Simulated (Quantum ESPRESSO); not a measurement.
# TiAu: which magnetic order is lowest

Wanted: the moments of TiAu and the energy of each order that was tried.

Main program and level: Quantum ESPRESSO 7.5; PBE; plane waves with GBRV 1.5 PBE potentials, no spin-orbit coupling.

Most raw output is cut from this account.

## Step 1: Set-up

It takes space group Pm-3m (No. 221, cubic). The conventional cell has a = 3.254 Å, b = 3.254 Å, c = 3.254 Å, α = 90.00°, β = 90.00°, γ = 90.00°. Ti has 8 Au at 2.82 Å nearest. Au has 8 Ti at 2.82 Å nearest. Farther neighbours are not listed.

The cell comes from the Crystallography Open Database.

## Step 2: Run 1, typed as ferro +

The signs are those of the starting moments on the seeded atoms, the atoms that are given a moment.

ASE passes magmoms on as starting_magnetization. pw.x reads values of 1 or more as Bohr magnetons; where all are smaller, it reads them as fractions of the valence charge.

pw.py

```python
from ase import Atoms
from ase.calculators.espresso import Espresso, EspressoProfile

atoms = Atoms(['Ti', 'Au'],
    cell=[[3.254, 0.0, 0.0],
         [0.0, 3.254, 0.0],
         [0.0, 0.0, 3.254]],
    scaled_positions=[[0.5, 0.5, 0.5],
         [0.0, 0.0, 0.0]],
    pbc=True,
    magmoms=[1.0, 0.0])
input_data = {
    'control': {'calculation': 'scf', 'prefix': 'pwscf', 'outdir': './tmp', 'disk_io': 'nowf', 'tprnfor': True, 'tstress': True},
    'system': {'ecutwfc': 40.0, 'ecutrho': 280.0, 'nbnd': 19, 'occupations': 'smearing', 'smearing': 'fd', 'degauss': 0.00734986, 'nspin': 2},
    'electrons': {'conv_thr': 4e-09, 'electron_maxstep': 150, 'mixing_beta': 0.3},
}
atoms.calc = Espresso(
    profile=EspressoProfile(command='mpirun -n 2 pw.x -nk 2', pseudo_dir='pseudo'),
    pseudopotentials={'Au': 'au_pbe_v1.uspp.F.UPF', 'Ti': 'ti_pbe_v1.4.uspp.F.UPF'},
    input_data=input_data,
    kpts=(8, 8, 8),
    koffset=(0, 0, 0))
atoms.get_potential_energy()
energy = atoms.calc.results['free_energy']
print(f'free energy: {energy:.6f} eV')
print('site moments (muB):', atoms.get_magnetic_moments().round(3))
```

Started as:

```sh
$ OMP_NUM_THREADS=1 python3 pw.py > pw.log
```

Elapsed: 8.9 s, on 2 MPI ranks of AMD EPYC 9R45, shared host; peak memory 0.38 GiB; 17 s of CPU time.

Spin moment in the atom's sphere by atom:

```
atom  spin moment in the atom's sphere (μB)
 Ti1                                  0.658
 Au2                                  0.067
```

Numbers from this step:

- smearing term TS: 0.08212 eV
- pressure: 2.172 GPa
- magnetization: 0.899 μB
- absolute magnetization: 0.902 μB
- final state: ferromagnetic

## Step 3: Start 2: antiferro q=(1/2,1/2,1/2) +−

The cell is doubled to 4 atoms to hold this order. The wavevector q is in fractions of the reciprocal vectors of the crystal's primitive cell, as the cells of these inputs are built from it; moments change sign between cells as cos(2π q·R).

pw.py

```python
from ase import Atoms
from ase.calculators.espresso import Espresso, EspressoProfile

atoms = Atoms(['Ti', 'Ti', 'Au', 'Au'],
    cell=[[6.508, 0.0, 0.0],
         [3.254, 3.254, 0.0],
         [3.254, 0.0, 3.254]],
    scaled_positions=[[0.75, 0.5, 0.5],
         [0.25, 0.5, 0.5],
         [0.0, 0.0, 0.0],
         [0.5, 0.0, 0.0]],
    pbc=True,
    magmoms=[1.0, -1.0, 0.0, 0.0])
input_data = {
    'control': {'calculation': 'scf', 'prefix': 'pwscf', 'outdir': './tmp', 'disk_io': 'nowf', 'tprnfor': True, 'tstress': True},
    'system': {'ecutwfc': 40.0, 'ecutrho': 280.0, 'nbnd': 32, 'occupations': 'smearing', 'smearing': 'fd', 'degauss': 0.00734986, 'nspin': 2},
    'electrons': {'conv_thr': 8e-09, 'electron_maxstep': 150, 'mixing_beta': 0.3},
}
atoms.calc = Espresso(
    profile=EspressoProfile(command='mpirun -n 2 pw.x -nk 2', pseudo_dir='pseudo'),
    pseudopotentials={'Au': 'au_pbe_v1.uspp.F.UPF', 'Ti': 'ti_pbe_v1.4.uspp.F.UPF'},
    input_data=input_data,
    kpts=(4, 8, 8),
    koffset=(0, 0, 0))
atoms.get_potential_energy()
energy = atoms.calc.results['free_energy']
print(f'free energy: {energy:.6f} eV')
print('site moments (muB):', atoms.get_magnetic_moments().round(3))
```

espresso.pwi

```
&CONTROL
   calculation      = 'scf'
   tstress          = .true.
   tprnfor          = .true.
   outdir           = './tmp'
   prefix           = 'pwscf'
   disk_io          = 'nowf'
   pseudo_dir       = 'pseudo'
/
&SYSTEM
   nbnd             = 32
   ecutwfc          = 40.0
   ecutrho          = 280.0
   occupations      = 'smearing'
   degauss          = 0.00734986
   smearing         = 'fd'
   nspin            = 2
   starting_magnetization(1) = 1.0
   starting_magnetization(2) = -1.0
   starting_magnetization(3) = 0.0
   ntyp             = 3
   nat              = 4
   ibrav            = 0
/
&ELECTRONS
   electron_maxstep = 150
   conv_thr         = 8e-09
   mixing_beta      = 0.3
/
&IONS
/
&CELL
/
&FCP
/
&RISM
/
ATOMIC_SPECIES
Ti  47.867 ti_pbe_v1.4.uspp.F.UPF
Ti1 47.867 ti_pbe_v1.4.uspp.F.UPF
Au  196.966569 au_pbe_v1.uspp.F.UPF

K_POINTS automatic
4 8 8  0 0 0

CELL_PARAMETERS angstrom
6.50800000000000 0.00000000000000 0.00000000000000
3.25400000000000 3.25400000000000 0.00000000000000
3.25400000000000 0.00000000000000 3.25400000000000

ATOMIC_POSITIONS angstrom
Ti  8.1350000000 1.6270000000 1.6270000000  
Ti1 4.8810000000 1.6270000000 1.6270000000  
Au  0.0000000000 0.0000000000 0.0000000000  
Au  3.2540000000 0.0000000000 0.0000000000
```

Started as:

```sh
$ OMP_NUM_THREADS=1 python3 pw.py > pw.log
```

The job ended after 27 s (2 MPI ranks; peak memory 0.5 GiB).

Spin moment in the atom's sphere by atom:

```
atom  spin moment in the atom's sphere (μB)
 Ti1                                 0.0013
 Ti2                                 0.0025
 Au3                                 0.0002
 Au4                                 0.0002
```

Read from the output:

| Quantity | Value |
| --- | --- |
| smearing term TS | 0.2293 eV |
| pressure | 1.192 GPa |
| magnetization | 0.005 μB |
| absolute magnetization | 0.005 μB |
| final state | non-magnetic |

## Step 4: Start 3: antiferro q=(0,1/2,1/2) +−

The cell is doubled to 4 atoms to hold this order.

Changes to pw.py since step 3:

```diff
@@ -4,9 +4,9 @@
 atoms = Atoms(['Ti', 'Ti', 'Au', 'Au'],
-    cell=[[6.508, 0.0, 0.0],
-         [3.254, 3.254, 0.0],
-         [3.254, 0.0, 3.254]],
-    scaled_positions=[[0.75, 0.5, 0.5],
-         [0.25, 0.5, 0.5],
+    cell=[[3.254, 0.0, 0.0],
+         [0.0, 6.508, 0.0],
+         [0.0, 3.254, 3.254]],
+    scaled_positions=[[0.5, 0.0, 0.5],
+         [0.5, 0.5, 0.5],
          [0.0, 0.0, 0.0],
-         [0.5, 0.0, 0.0]],
+         [0.0, 0.5, 0.0]],
     pbc=True,
@@ -22,3 +22,3 @@
     input_data=input_data,
-    kpts=(4, 8, 8),
+    kpts=(8, 4, 8),
     koffset=(0, 0, 0))
```

Started as:

```sh
$ OMP_NUM_THREADS=1 python3 pw.py > pw.log
```

Elapsed: 66 s, on 2 MPI ranks; peak memory 0.55 GiB.

Spin moment in the atom's sphere by atom:

```
atom  spin moment in the atom's sphere (μB)
 Ti1                                 0.0136
 Ti2                                -0.0140
 Au3                                 0.0000
 Au4                                 0.0000
```

This step gave:

| Item | Value |
| --- | --- |
| smearing term TS | 0.2293 eV |
| pressure | 1.175 GPa |
| magnetization | 0 μB |
| absolute magnetization | 0.035 μB |
| final state | non-magnetic |

## Step 5: Start 4: antiferro q=(0,0,1/2) +−

The cell is doubled to 4 atoms to hold this order.

Changes to pw.py since step 4:

```diff
@@ -5,8 +5,8 @@
     cell=[[3.254, 0.0, 0.0],
-         [0.0, 6.508, 0.0],
-         [0.0, 3.254, 3.254]],
-    scaled_positions=[[0.5, 0.0, 0.5],
-         [0.5, 0.5, 0.5],
+         [0.0, 3.254, 0.0],
+         [0.0, 0.0, 6.508]],
+    scaled_positions=[[0.5, 0.5, 0.25],
+         [0.5, 0.5, 0.75],
          [0.0, 0.0, 0.0],
-         [0.0, 0.5, 0.0]],
+         [0.0, 0.0, 0.5]],
     pbc=True,
@@ -22,3 +22,3 @@
     input_data=input_data,
-    kpts=(8, 4, 8),
+    kpts=(8, 8, 4),
     koffset=(0, 0, 0))
```

Started as:

```sh
$ OMP_NUM_THREADS=1 python3 pw.py > pw.log
```

It took 36 s on 2 MPI ranks; peak memory 0.53 GiB.

This step gave:

* smearing term TS: 0.1878 eV
* pressure: 1.680 GPa
* magnetization: 0 μB
* absolute magnetization: 1.251 μB
* final state: antiferromagnetic
* largest moment: 0.4938 μB

## Step 6: Run 5, typed as no spin polarisation

pw.py

```python
from ase import Atoms
from ase.calculators.espresso import Espresso, EspressoProfile

atoms = Atoms(['Ti', 'Au'],
    cell=[[3.254, 0.0, 0.0],
         [0.0, 3.254, 0.0],
         [0.0, 0.0, 3.254]],
    scaled_positions=[[0.5, 0.5, 0.5],
         [0.0, 0.0, 0.0]],
    pbc=True)
input_data = {
    'control': {'calculation': 'scf', 'prefix': 'pwscf', 'outdir': './tmp', 'disk_io': 'nowf', 'tprnfor': True, 'tstress': True},
    'system': {'ecutwfc': 40.0, 'ecutrho': 280.0, 'nbnd': 18, 'occupations': 'smearing', 'smearing': 'fd', 'degauss': 0.00734986},
    'electrons': {'conv_thr': 4e-09, 'electron_maxstep': 150, 'mixing_beta': 0.3},
}
atoms.calc = Espresso(
    profile=EspressoProfile(command='mpirun -n 2 pw.x -nk 2', pseudo_dir='pseudo'),
    pseudopotentials={'Au': 'au_pbe_v1.uspp.F.UPF', 'Ti': 'ti_pbe_v1.4.uspp.F.UPF'},
    input_data=input_data,
    kpts=(8, 8, 8),
    koffset=(0, 0, 0))
atoms.get_potential_energy()
energy = atoms.calc.results['free_energy']
print(f'free energy: {energy:.6f} eV')
```

Started as:

```sh
$ OMP_NUM_THREADS=1 python3 pw.py > pw.log
```

It took 5.2 s on 2 MPI ranks; peak memory 0.28 GiB; 9.8 s of CPU time.

Numbers from this step:

* smearing term TS: 0.1146 eV
* pressure: 1.196 GPa
* final state: non-magnetic (no spin polarisation)

## Step 7: An input with a fault

One input was spoiled on purpose, to see how the program answers.

pw.in

```
&CONTROL
  calculation = 'scf'
  prefix = 'pwscf'
  outdir = './tmp'
  pseudo_dir = './pseudo'
  disk_io = 'nowf'
  tprnfor = .true.
  tstress = .true.
/
&SYSTEM
  ibrav = 0
  nat = 2
  ntyp = 2
  ecutwfc = 40
  ecutrho = 280
  nbnd = 19
  occupations = 'smearing'
  smearing = 'fd'
  degauss = 0.00734986
  nspin = 2
  starting_magnetization(1) = 0.0833
  starting_magnetization(2) = 0
/
&ELECTRONS
  conv_thr = 4d-09
  electron_maxstep = 100
  mixing_beta = 0.3
/
ATOMIC_SPECIES
Ti     47.8670 ti_pbe_v1.4.uspp.F.UPF
Au    196.9666 au_pbe_v1.uspp.F.UPF
CELL_PARAMETERS angstrom
   3.2540000000    0.0000000000    0.0000000000
   0.0000000000    3.2540000000    0.0000000000
   0.0000000000    0.0000000000    3.2540000000
ATOMIC_POSITIONS angstrom
Ti      0.5000000000    0.5000000000    0.5000000000
Au      0.0000000000    0.0000000000    0.0000000000
K_POINTS automatic
8 8 8 0 0 0
```

Started as:

```sh
$ OMP_NUM_THREADS=1 mpirun -n 2 pw.x -nk 2 -in pw.in > pw.out
```

It took 10 s on 2 MPI ranks; peak memory 0.24 GiB.

The run converged, but its input is faulty, so its numbers are not to be trusted.

The fault in the input: positions in crystal units declared as angstrom.

Side by side:

```
                   quantity  this run  same start on sound input  difference
        largest moment (μB)         0                    0.65773      -0.658
         magnetization (μB)         0                      0.899      -0.899
absolute magnetization (μB)         0                      0.902      -0.902
```

One result that differs is the largest moment, 0 μB against 0.658 μB.

## Step 8: The states side by side

An order is kept where moments of 0.15 μB or more survive with the typed signs; meshes match where a doubled cell samples the same k points as the first cell.

Orders:

```
                       start        final state  typed order kept  energy over the lowest (meV a seeded atom)  largest site moment (μB)  net moment (μB a cell of the first run)  mesh matched  CPU time (s)
                     ferro +      ferromagnetic               yes                                           0                    0.6577                                   0.8988           yes         17.21
antiferro q=(1/2,1/2,1/2) +-       non-magnetic                no                                        16.4                  0.002487                                 0.002611           yes          52.5
  antiferro q=(0,1/2,1/2) +-       non-magnetic                no                                        16.4                   0.01403                                        0           yes           131
    antiferro q=(0,0,1/2) +-  antiferromagnetic               yes                                       4.885                    0.4938                                        0           yes         71.29
        no spin polarisation       non-magnetic                 -                                       16.34                         0                                        0           yes          9.85
```

## Step 9: Summary of results

```json
{"lowest state found": "ferromagnetic (from ferro +)", "largest site moment": "0.658 μB", "next state with moments": "antiferromagnetic, 4.88 meV a seeded atom higher", "state without moments": "16.3 meV a seeded atom higher"}
```

In words: At this level spin polarisation gains little. The smearing terms TS of the orders run from 82 to 94 meV a seeded atom, so the differences would change at a smaller width: an order with a larger TS is lowered more by the smearing. 2 starts lost their moments. Only these 5 starts were compared; other wavevectors, canted and longer-period orders were not. Energies are free energies at an electronic temperature of 1160 K, which lowers moments and differences where the moments are itinerant.

[Logs and program files are shortened in this print: banners, set-up blocks, solver, clock and traceback lines can be left out without a mark of their own.]

[Logs are printed without paths, hosts, clocks, repeated set-up lines and the standing remarks that a program may print on its own settings, such as how far it seeks lower states.]

[Hosts, paths, dates, database ids (printed as entryN), source tags and the programs' standing remarks are cut or masked in the printed files.]

[Where a cell is said to come from a database of computed structures, the database is the Materials Project.]
